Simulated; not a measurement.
# V_Zn-H1 (−1) in a 64-atom cell of ZnS (F-43m)

Aim: the structure, spin and electronic states of V_Zn-H1 in ZnS (F-43m) with charge −1. The model is a cell of 64 host atoms with 1 Zn taken out and 1 H put in.

Calculated with an electronic-structure code; plane-wave PAW DFT, LDA; relaxation and single points of a defect supercell at fixed charge in a uniform background.

## Step 1: Starting point

The cell holds 64 atoms: 31 Zn, 32 S and 1 H. Its edges and angles: a = 10.593 Å, b = 10.593 Å, c = 10.593 Å, α = 90.0°, β = 90.0°, γ = 90.0°. It derives from ZnS (space group F-43m). Nearest the centre at fractional (0.500, 0.500, 0.500): H64 at 0.95 Å, S8 at 2.29 Å, S46 at 2.29 Å, S31 at 2.29 Å, S53 at 2.29 Å, Zn57 at 3.75 Å, Zn58 at 3.75 Å, Zn59 at 3.75 Å. The cell carries charge −1.

Structure file:

```xyz
64
Lattice="10.5934 0.0000 0.0000 0.0000 0.0000 -10.5934 0.0000 10.5934 0.0000" Properties=species:S:1:pos:R:3 pbc="T T T"
Zn    0.0000    0.0000    0.0000
Zn    0.0000    2.6484   -2.6484
Zn    2.6484    2.6484    0.0000
Zn    2.6484    0.0000   -2.6484
S     1.3242    3.9725   -1.3242
S     1.3242    1.3242   -3.9725
S     3.9725    1.3242   -1.3242
S     3.9725    3.9725   -3.9725
Zn    0.0000    5.2967    0.0000
Zn    0.0000    7.9451   -2.6484
Zn    2.6484    7.9451    0.0000
Zn    2.6484    5.2967   -2.6484
S     1.3242    9.2692   -1.3242
S     1.3242    6.6209   -3.9725
S     3.9725    6.6209   -1.3242
S     3.9725    9.2692   -3.9725
Zn    0.0000    0.0000   -5.2967
Zn    0.0000    2.6484   -7.9451
Zn    2.6484    2.6484   -5.2967
Zn    2.6484    0.0000   -7.9451
S     1.3242    3.9725   -6.6209
S     1.3242    1.3242   -9.2692
S     3.9725    1.3242   -6.6209
S     3.9725    3.9725   -9.2692
Zn    0.0000    5.2967   -5.2967
Zn    0.0000    7.9451   -7.9451
Zn    2.6484    7.9451   -5.2967
Zn    2.6484    5.2967   -7.9451
S     1.3242    9.2692   -6.6209
S     1.3242    6.6209   -9.2692
S     3.9725    6.6209   -6.6209
S     3.9725    9.2692   -9.2692
Zn    5.2967    0.0000    0.0000
Zn    5.2967    2.6484   -2.6484
Zn    7.9451    2.6484    0.0000
Zn    7.9451    0.0000   -2.6484
S     6.6209    3.9725   -1.3242
S     6.6209    1.3242   -3.9725
S     9.2692    1.3242   -1.3242
S     9.2692    3.9725   -3.9725
Zn    5.2967    5.2967    0.0000
Zn    5.2967    7.9451   -2.6484
Zn    7.9451    7.9451    0.0000
Zn    7.9451    5.2967   -2.6484
S     6.6209    9.2692   -1.3242
S     6.6209    6.6209   -3.9725
S     9.2692    6.6209   -1.3242
S     9.2692    9.2692   -3.9725
Zn    5.2967    0.0000   -5.2967
Zn    5.2967    2.6484   -7.9451
Zn    7.9451    2.6484   -5.2967
Zn    7.9451    0.0000   -7.9451
S     6.6209    3.9725   -6.6209
S     6.6209    1.3242   -9.2692
S     9.2692    1.3242   -6.6209
S     9.2692    3.9725   -9.2692
Zn    5.2967    7.9451   -7.9451
Zn    7.9451    7.9451   -5.2967
Zn    7.9451    5.2967   -7.9451
S     6.6209    9.2692   -6.6209
S     6.6209    6.6209   -9.2692
S     9.2692    6.6209   -6.6209
S     9.2692    9.2692   -9.2692
H     4.7490    4.7490   -4.7490
```

Known beforehand: the electronic dielectric constant, 6.09, and the static one, 8.64, computed on the host (DFPT, PBEsol, on the LDA cell), and a cell off the functional's own equilibrium shifts the ionic part.

The cell's shortest repeat is 10.6 Å.

## Step 2: Relaxing the atoms, LDA

Random displacements of about 0.05 Å break the site symmetry at the start, so that the relaxation can reach a distorted minimum if there is one. Forces are taken at the zone centre alone. The cell holds 1 electron more than the neutral one, with a uniform background that keeps it neutral on the whole.

Contents of qm1.relax_smeared/input.yaml:

```yaml
crystal:
  lattice:
    - [5.29670386, 0.0, 0.0]
    - [0.0, 0.0, -5.29670386]
    - [0.0, 5.29670386, 0.0]
  atoms:
    - { symbol: Zn, position: [0.0, 0.0, 0.0] }
    - { symbol: Zn, position: [0.0, 0.5, 0.5] }
    - { symbol: Zn, position: [0.5, 0.0, 0.5] }
    - { symbol: Zn, position: [0.5, 0.5, 0.0] }
    - { symbol: S, position: [0.25, 0.25, 0.75] }
    - { symbol: S, position: [0.25, 0.75, 0.25] }
    - { symbol: S, position: [0.75, 0.25, 0.25] }
    - { symbol: S, position: [0.75, 0.75, 0.75] }
  supercell: [2, 2, 2]
  defects:
    - { vacancy: 56 }
    - { interstitial: { symbol: H, position: [0.448297, 0.448297, 0.448297] } }
total_charge: -1
basis:
  ecutwfc: 420
  xc_grid: 2
hamiltonian:
  xc: lda
kpoints:
  mp_grid: { grid: [1, 1, 1] }
scf:
  occupations: { method: fermi_dirac, width: 0.01 }
  max_iter: 100
output:
  forces: true
  charged_corrections:
    epsilon: 6.09
    static_epsilon: 8.64
    defect_position: [0.5, 0.5, 0.5]
relax:
  f_tol: 0.01
  max_steps: 80
  random_displacement: { amplitude: 0.05, seed: 5528 }
checkpoint:
  write: "../qm1.relax_smeared.run"
  compress: false
  write_wavefunctions: true
  write_every: 100000
```

Launch:

```bash
> dft run input.yaml --threads 4 --pin off --max-ram 7536MiB --backend cpu --events-out ev --progress --plain --runs-dir out
```

Numbers of over 12 decimals in the logs are rounded to 6 here.

The program printed:

```text
[... repeated set-up lines and file paths are left out, and long positions are rounded to six places ...]
Engine: dft, aarch64-unknown-linux-gnu
Pseudopotentials: kind: paw
Pseudopotential: Zn, paw, valence charge 12, recommended cutoff 420 eV (normal), Zn.paw
Pseudopotential: S, paw, valence charge 6, recommended cutoff 420 eV (normal), S.paw
Pseudopotential: H, paw, valence charge 1, recommended cutoff 420 eV (normal), H.paw
Functional definition: SPW92
  exchange = slater_x
  correlation = pw_c
Crystal: 64 atoms, lattice volume = 1188.795 Å³
Basis set: ecut = 420 eV, 23127 PW (Γ), exchange–correlation on 144×144×144 points (8 copies of the dense FFT grid, shifted against one another)
Bands: 347, of which v1, the nominal top of the filled ones, is band 283 counted from 1 (282 counted from 0)
Symmetry: 1 space group operations
k-points: 1
Non-local potential: Zn, projectors of the file, l = 0: 2, l = 1: 2, l = 2: 3, l = 3: 1
Non-local potential: S, projectors of the file, l = 0: 2, l = 1: 2, l = 2: 2
Non-local potential: H, projectors of the file, l = 0: 2, l = 1: 1
PAW form: soft (Blöchl's): semilocal exchange-correlation on the pseudo side does not see the compensation charge
PAW frozen core: Zn, regenerated for the run's functional, and the local potential with it (the file was generated under x = pbe(κ = 0.804, μ = 0.219515), c = pbe(β = 0.066725))
PAW frozen core: S, regenerated for the run's functional, and the local potential with it (the file was generated under x = pbe(κ = 0.804, μ = 0.219515), c = pbe(β = 0.066725))
PAW one-centre angular grid: Zn, 590 points (default); XC on 64 Gauss nodes
PAW one-centre angular grid: S, 110 points (default); XC on 64 Gauss nodes
PAW one-centre angular grid: H, 110 points (default); XC on 64 Gauss nodes
Initial density: superposition of atomic densities (neutral atoms scaled as one to the charged cell's electrons: chi_scale 0, normalization atom), corrected by the library's trained network
Initial wavefunctions: pseudopotential atomic-orbital guess
Functional: x = slater, c = lda
SCF iter   1: F=—  HF=-128515.589928 eV  |F-HF|=—  |Δ(HF+E_count)|=         —  Δρ=1.27e-2  dr2=9.97e-1  ethr=1.77e-3  ⟨swp⟩=5.0  Hψ=1365  notcnv=0  defer=51
preconditioner: auto → Resta (q_TF=auto, 2.411 Å⁻¹)  ε∞=6.6  [insulator: Δε(μ)=1.773 eV  Ē_g=10.800 eV  σ=0.010 eV  W_gap=1.00  n_scr=256 (ndim 8)  ℏωp=25.6 eV  f_vac=0.018  D(μ)=0.00/eV (n_scr^D=0)  ε∞_Penn≈6.6]
SCF iter   2: F=—  HF=-128515.314711 eV  |F-HF|=—  |Δ(HF+E_count)|=   2.75e-1  Δρ=2.62e-3  dr2=8.78e-2  ethr=1.76e-4  ⟨swp⟩=2.0  Hψ=659  notcnv=0  defer=56
SCF iter   3: F=—  HF=-128515.251081 eV  |F-HF|=—  |Δ(HF+E_count)|=   6.36e-2  Δρ=2.56e-3  dr2=5.44e-2  ethr=1.55e-5  ⟨swp⟩=2.0  Hψ=550  notcnv=0  defer=56
SCF iter   4: F=—  HF=-128515.237464 eV  |F-HF|=—  |Δ(HF+E_count)|=   1.36e-2  Δρ=9.60e-4  dr2=1.00e-2  ethr=9.61e-6  ⟨swp⟩=3.0  Hψ=567  notcnv=0  defer=56
SCF iter   5: F=—  HF=-128515.235650 eV  |F-HF|=—  |Δ(HF+E_count)|=   1.81e-3  Δρ=2.94e-4  dr2=8.72e-4  ethr=1.77e-6  ⟨swp⟩=2.0  Hψ=537  notcnv=0  defer=56
SCF iter   6: F=—  HF=-128515.236194 eV  |F-HF|=—  |Δ(HF+E_count)|=   5.45e-4  Δρ=1.03e-4  dr2=9.55e-5  ethr=1.54e-7  ⟨swp⟩=2.0  Hψ=574  notcnv=0  defer=56
SCF iter   7: F=—  HF=-128515.236163 eV  |F-HF|=—  |Δ(HF+E_count)|=   3.10e-5  Δρ=2.70e-5  dr2=1.16e-5  ethr=1.69e-8  ⟨swp⟩=2.0  Hψ=542  notcnv=0  defer=56
SCF iter   8: F=-128515.236167 eV  HF=-128515.236167 eV  |F-HF|=6.75e-9  |Δ(HF+E_count)|=   3.66e-6  Δρ=6.14e-6  dr2=6.03e-7  ethr=4.42e-10  ⟨swp⟩=4.0  Hψ=1168  notcnv=0
SCF 1 converged in 8 iterations: F = -128515.236167 eV  dr2 = 6.03e-7
  greatest PAW one-centre occupation: 0.985 electrons in one spin orbital (limit 2), on the Zn atom at site 58 (counted from 0), in its partial waves of l = 2
relax step   1: F+E_penalty+E_count = -128515.23616687 eV  Δ(F+E_penalty+E_count) = +0.000e0 eV  max|allowed force component| = 2.115e0 eV/Å  Δτ_max = 0.0000 Å  (8 SCF iters, dr2 threshold 2.50e-6 eV, accepted)
[... the SCF cycles and remarks between the steps are left out from here to the last step ...]
relax step   2: F+E_penalty+E_count = -128516.08987359 eV  Δ(F+E_penalty+E_count) = -8.537e-1 eV  max|allowed force component| = 9.375e-1 eV/Å  Δτ_max = 0.1038 Å  (6 SCF iters, dr2 threshold 1.00e-4 eV, accepted)
relax step   3: F+E_penalty+E_count = -128516.40528796 eV  Δ(F+E_penalty+E_count) = -3.154e-1 eV  max|allowed force component| = 1.426e-1 eV/Å  Δτ_max = 0.1061 Å  (6 SCF iters, dr2 threshold 5.49e-5 eV, accepted)
relax step   4: F+E_penalty+E_count = -128516.42543972 eV  Δ(F+E_penalty+E_count) = -2.015e-2 eV  max|allowed force component| = 5.740e-2 eV/Å  Δτ_max = 0.0372 Å  (7 SCF iters, dr2 threshold 1.27e-6 eV, accepted)
relax step   5: F+E_penalty+E_count = -128516.42905299 eV  Δ(F+E_penalty+E_count) = -3.613e-3 eV  max|allowed force component| = 4.918e-3 eV/Å  Δτ_max = 0.0166 Å  (6 SCF iters, dr2 threshold 2.06e-7 eV, accepted)
iter 1 solved again at ethr=1.36e-11 eV; its pass at ethr=3.10e-3 eV (dr2=7.70e-8 eV) is discarded
SCF iter   1: F=—  HF=-128516.429053 eV  |F-HF|=—  |Δ(HF+E_count)|=         —  Δρ=1.77e-6  dr2=7.70e-8  ethr=1.36e-11  ⟨swp⟩=1.0  Hψ=966  notcnv=0  defer=56
SCF iter   2: F=-128516.429053 eV  HF=-128516.429053 eV  |F-HF|=1.72e-8  |Δ(HF+E_count)|=   7.10e-9  Δρ=1.17e-6  dr2=3.89e-8  ethr=1.36e-11  ⟨swp⟩=3.0  Hψ=917  notcnv=0
SCF 6 converged in 2 iterations: F = -128516.429053 eV  dr2 = 3.89e-8
relax step   6: F+E_penalty+E_count = -128516.42905300 eV  Δ(F+E_penalty+E_count) = -1.254e-8 eV  max|allowed force component| = 4.917e-3 eV/Å  Δτ_max = 0.0000 Å  (2 SCF iters, accepted)
NSCF: frozen V_eff on 1 k-points
the band table was solved once a step of the walk had ended and its energy, with any forces and stress, was formed, with the checks that follow a solve (1321 applications of the Hamiltonian). They found nothing against the state; [...]
SCF converged after 2 iterations
Free energy (F): -128516.429053 eV
Harris-Foulkes:  -128516.429053 eV  (|F-HF|=1.72e-8)
Internal energy: -128516.429053 eV  (E = F + TS)
E sigma→0 (E₀):  -128516.429053 eV
Fermi energy:    7.299390 eV
--- Per-component energies (eV) ---
  E_band       = 196.155531
  E_kinetic    = 7585.646173
  E_local      = -63186.544116  (includes V_loc(G=0)·N_el)
  E_nonlocal   = 20060.556360
  E_hartree    = 26379.930665
  E_xc         = -7323.761184
  E_vxc        = -4521.564755  (∫ρ·V_xc dr)
  E_paw        = -72640.316238  (= ΣΔE_a)
  E_vpaw       = -12501.783499  (= ΣTr[D̂ρ^β])
  E_aug_tail   = -0.012503  (compensation charges beyond the density's cutoff)
  E_ewald      = -39445.101911
  E_core_change = 53.173702  (= ΣΔE_core)
  E_smearing   = -0.000000  (= −TS)
  E_closure    = 0.000000  (closes the sum)
  E_deformation_potential = -12.400949  (in the stress; not in F)
  Σ components = -128516.429053   (vs F -128516.429053, Δ=0.00e0)
--- Forces (eV/Å), atoms counted from 1 ---
  atom   1  Zn     0.00115734     0.00192369    -0.00180570
  atom   2  Zn    -0.00194875    -0.00025173     0.00067570
  [... 5 atoms left out ...]
  atom   8  S      0.00219253     0.00066688    -0.00135027
  [... 3 atoms left out ...]
  atom  12  Zn    -0.00258429    -0.00103440     0.00333100
  [... 6 atoms left out ...]
  atom  19  Zn    -0.00412273    -0.00491652     0.00023961
  [... 7 atoms left out ...]
  atom  27  Zn     0.00042608     0.00168240    -0.00028765
  [... 3 atoms left out ...]
  atom  31  S      0.00037163    -0.00034466    -0.00051241
  [... 10 atoms left out ...]
  atom  42  Zn     0.00148848     0.00076744    -0.00093995
  [... 1 atom left out ...]
  atom  44  Zn     0.00072194     0.00031745     0.00098470
  [... 1 atom left out ...]
  atom  46  S      0.00042223     0.00175457    -0.00101239
  [... 6 atoms left out ...]
  atom  53  S      0.00105266    -0.00008137    -0.00024109
  [... 10 atoms left out ...]
  atom  64  H      0.00012006    -0.00096288     0.00127607
  max |Σ_I F_I| component: 5.08e-6 eV/Å
--- Charged-cell corrections in eV (Makov–Payne, q = -1.000 e, ε = 8.640) ---
  F (periodic)     = -128516.429053  (uncorrected; the corrections below are reported, never added to it)
  E_corr1          = +0.223191  (monopole, q²α_M/2εL)
  F Makov-Payne    = -128516.205862  (F + E_corr1; no measured alignment; for a localised charge, not one spread in a band: unchecked)
  no potential alignment in this run, which stands beside a crystal: run the host's input off dft write-host-input, and read the two finished runs by dft place-levels (neither reads a slab, a wire or a sheet, whose cell leaves a vacuum)
--- Band table (eV) ---
  k-point 0: bands = ["-7.5308", "-7.2292", "-6.7679", "-6.7678", [... 339 left out ...] "12.7326", "12.7956", "12.8712", "12.8818"]
--- Relaxed structure (6 steps of the walk, 6 accepted, 0 SCFs on fresh bases) ---
  F+E_penalty+E_count = -128516.42905300 eV   max|allowed force component| = 4.917e-3 eV/Å
  atoms:
    - { symbol: Zn, position: [0.000419, 0.000415, -6.87730030109513e-5] }
    - { symbol: Zn, position: [-0.000317, 0.251872, 0.251391] }
    [... 5 atoms left out ...]
    - { symbol: S, position: [0.369800, 0.369832, 0.369457] }
    [... 3 atoms left out ...]
    - { symbol: Zn, position: [0.247531, 0.247600, 0.507007] }
    [... 6 atoms left out ...]
    - { symbol: Zn, position: [0.247616, 0.507453, 0.247263] }
    [... 7 atoms left out ...]
    - { symbol: Zn, position: [0.255585, 0.506738, 0.746834] }
    [... 3 atoms left out ...]
    - { symbol: S, position: [0.380561, 0.617895, 0.617476] }
    [... 10 atoms left out ...]
    - { symbol: Zn, position: [0.506718, 0.255569, 0.746830] }
    [... 1 atom left out ...]
    - { symbol: Zn, position: [0.747357, 0.255609, 0.506315] }
    [... 1 atom left out ...]
    - { symbol: S, position: [0.617917, 0.380507, 0.617450] }
    [... 6 atoms left out ...]
    - { symbol: S, position: [0.617928, 0.617951, 0.380041] }
    [... 10 atoms left out ...]
    - { symbol: H, position: [0.445093, 0.445313, 0.444998] }
```

Elapsed: 50 s, on 4 threads of Arm Neoverse V2, shared host; peak memory 1.4 GiB.

Step by step:

| step | energy less that of the first step (eV) | largest force component (eV/Å) |
| --- | --- | --- |
| 1 | 0.0000 | 2.1153 |
| 2 | -0.8537 | 0.9375 |
| 3 | -1.1691 | 0.1426 |
| 4 | -1.1893 | 0.0574 |
| 5 | -1.1929 | 0.0049 |
| 6 | -1.1929 | 0.0049 |

The atoms that moved most (Å, from the sites as typed, ahead of the random displacement, the mean shift of all atoms taken out):

| atom | dx | dy | dz | length |
| --- | --- | --- | --- | --- |
| S31 | 0.056 | -0.078 | 0.078 | 0.124 |
| S46 | -0.078 | -0.078 | -0.055 | 0.123 |
| S53 | -0.078 | 0.055 | 0.078 | 0.123 |
| Zn58 | -0.066 | -0.066 | 0.046 | 0.104 |
| Zn59 | -0.066 | -0.047 | 0.065 | 0.104 |
| Zn57 | -0.046 | -0.066 | 0.066 | 0.104 |
| S8 | -0.058 | -0.057 | 0.058 | 0.099 |
| Zn28 | 0.057 | 0.069 | 0.031 | 0.095 |

The largest force component ends at 0.0049 eV/Å, within the tolerance of 0.01 eV/Å. The energy fell by 1.19 eV, counted from the randomly displaced start.

The atoms nearest to the centre after the run:

| atom | distance (Å) |
| --- | --- |
| H64 | 1.007 |
| S31 | 2.170 |
| S46 | 2.170 |
| S53 | 2.176 |
| S8 | 2.391 |
| Zn58 | 3.653 |
| Zn57 | 3.653 |
| Zn59 | 3.657 |
| Zn27 | 3.681 |
| Zn42 | 3.681 |
| Zn28 | 3.684 |
| Zn44 | 3.684 |
| Zn51 | 3.688 |
| Zn50 | 3.688 |

Neighbours of the added atoms: H64: S8 1.38, S31 2.67, S46 2.68 Å.

(Continued in part 2 of 2.)

[Logs are printed without paths, hosts, clocks, repeated set-up lines and the standing remarks that a program may print on its own settings, such as how far it seeks lower states.]

[Hosts, paths, dates, database ids (printed as entryN), source tags and the programs' standing remarks are cut or masked in the printed files.]

[A defect's name tells the site on which it was built; relaxed atoms can leave that site.]

[For some hosts the program warned that the k-mesh of the response run may be too coarse for force constants and the static dielectric constant; such warnings are not shown here.]
